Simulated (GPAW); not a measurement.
**NiO2 (P-3m1): changed settings of a GW run in GPAW**

Aim: change inputs of a GW run on NiO2 (P-3m1) and see what moves.

Program: GPAW 26.7.0. Level of theory: LDA and many-body steps on it, plane waves. Results are calculated unless marked as measured.

This is a report of a sequence of runs, with most program output left out.

### Step 1. Set-up

It takes space group P-3m1 (No. 164, trigonal). Conventional cell: a = 2.799 Å, b = 2.799 Å, c = 4.618 Å, α = 90.00°, β = 90.00°, γ = 120.00°. Ni has 6 O at 1.88 Å nearest. Nearest to O lie 3 Ni at 1.88 Å. Farther neighbours and most contacts between anions are not listed.

Structure file:

```xyz
3
Lattice="2.7988 0.0000 0.0000 -1.3994 2.4238 0.0000 0.0000 0.0000 4.6183" Properties=species:S:1:pos:R:3 pbc="T T T"
Ni    0.0000    0.0000    2.3091
O     1.3994    0.8079    3.2607
O     0.0000    1.6159    1.3576
```

The cell and positions are those that the Materials Project relaxed with its own functionals (PBE, PBE+U or r2SCAN), kept fixed.

### Step 2. Base

This step: GPAW 26.7.0; G0W0 on LDA, plane waves, PAW.

Now the one-shot GW correction: screening in the RPA, then the self-energy of the levels asked for.

File run.py:

```python
import json
import numpy as np
from gpaw.mpi import world
from gpaw.response.g0w0 import G0W0

gw = G0W0('full.gpw',
    filename='gw',
    kpts=[0, 6, 12],
    bands=(12, 16),
    ecut=48,
    nbands=23,
    integrate_gamma='WS',
    ppa=True)
gw.calculate()
res = {mode: {k: v for k, v in r.items() if k != 'sigma_eskwn'}
       for mode, r in gw.all_results.items()}

if world.rank == 0:
    with open('result.json', 'w') as f:
        json.dump(res, f, default=lambda x: x.tolist())
```

Command:

```bash
$ mpirun -n 4 gpaw python run.py
```

It took 19 s on 4 MPI ranks of Intel Xeon Platinum 8375C at 2.90GHz (Ice Lake), shared host; peak memory 1.4 GiB.

Numbers from this step:

```yaml
g0w0_gap_on_the_points_computed: 2.504 eV
least_direct_g0w0_gap_on_the_computed_points: 2.927 eV
z_at_the_valence_top: 0.6867
z_at_the_conduction_bottom: 0.7008
starting_gap_on_the_mesh: 0.9972 eV
k_of_the_valence_top: 0.1667, 0, 0.5
k_of_the_conduction_bottom: 0.3333, 0, 0.25
```

The gap on the mesh goes from 1.00 eV to 2.50 eV, a correction of +1.51 eV.

### Step 3. Fit frequency of the plasmon pole

run.py: that of step 2 with these lines changed.

```diff
@@ -9,6 +9,7 @@
     bands=(12, 16),
-    ecut=48,
-    nbands=23,
+    ecut=64,
+    nbands=36,
     integrate_gamma='WS',
-    ppa=True)
+    ppa=True,
+    E0=5.0)
 gw.calculate()
```

Command:

```bash
$ mpirun -n 4 gpaw python run.py
```

Wall time 27 s (4 MPI ranks); peak memory 1.4 GiB; 1.8 min of CPU time.

This step gave:

```
G0W0 gap on the points computed              : 2.122 eV
least direct G0W0 gap on the computed points : 2.506 eV
Z at the valence top                         : 0.6022
Z at the conduction bottom                   : 0.6189
starting gap on the mesh                     : 0.9972 eV
k of the valence top                         : 0.1667, 0, 0.5
k of the conduction bottom                   : 0.3333, 0, 0.25
```

Against G0W0 in GPAW (6×6×4 mesh, 23 bands, screening to 48 eV, Godby-Needs plasmon pole), the gap moves by −0.382 eV.

### Step 4. Unknown treatment of q = 0

run.py: that of step 3 with these lines changed.

```diff
@@ -11,5 +11,4 @@
     nbands=36,
-    integrate_gamma='WS',
-    ppa=True,
-    E0=5.0)
+    integrate_gamma='analytic',
+    ppa=True)
 gw.calculate()
```

Command:

```bash
$ mpirun -n 4 gpaw python run.py
```

It took 12 s on 4 MPI ranks; peak memory 0.5 GiB.

The run stopped with an error after 12 s.

The fault put into this input: unknown treatment of q = 0.

### Step 5. Side by side

Times are wall times on 4 MPI ranks of Intel Xeon Platinum 8375C at 2.90GHz (Ice Lake), shared host, good to a factor of about two.

```
                              run   mesh  bands  screening cutoff (eV)  DFT gap (eV)  gap on the mesh (eV)  direct (eV)  time
                             base  6×6×4     23                     48         0.997                 2.504        2.927  19 s
fit frequency of the plasmon pole  6×6×4     36                     64         0.997                 2.122        2.506  27 s
```

### Step 6. Results

| Item | Value |
| --- | --- |
| base | 2.504 eV |
| fit frequency of the plasmon pole | 2.122 eV |
| known limits | not at the basis limit; no spin polarisation; d states lean on the start; coarse k mesh |

What this shows: Fit frequency of the plasmon pole: −0.382 eV against base (keys changed: ecut_chi, nbands and E0; the shift is their joint effect). Bands and cutoff are finite, so the gap is not at the basis limit. The miss can reach some tenths of an eV and take either sign; the mesh is an error of its own. These stock PAW sets were not made for GW. In the G0W0 runs levels were corrected at 3 k points alone, so a gap called «on the mesh» is the least over those, and an edge elsewhere would be missed. The 6×6×4 mesh is coarse for this cell, which bears on the long-range parts of exchange and screening. The runs have no spin polarisation. For a closed low-spin shell that is the natural state; where a d or f shell is open it is a constraint, and the gap is then not the crystal's own. With d states at the gap, one-shot GW leans hard on its start.

[Paths, hosts, dates, memory and timing lines, banners, echoed tables and standing remarks are left out of the program output.]

[Logs are printed without paths, hosts, clocks, repeated set-up lines and the standing remarks that a program may print on its own settings, such as how far it seeks lower states.]

[Runs of the session that timed out or met a known fault of the program may be left out.]

[Hosts, paths, dates, database ids (printed as entryN), source tags and the programs' standing remarks are cut or masked in the printed files.]
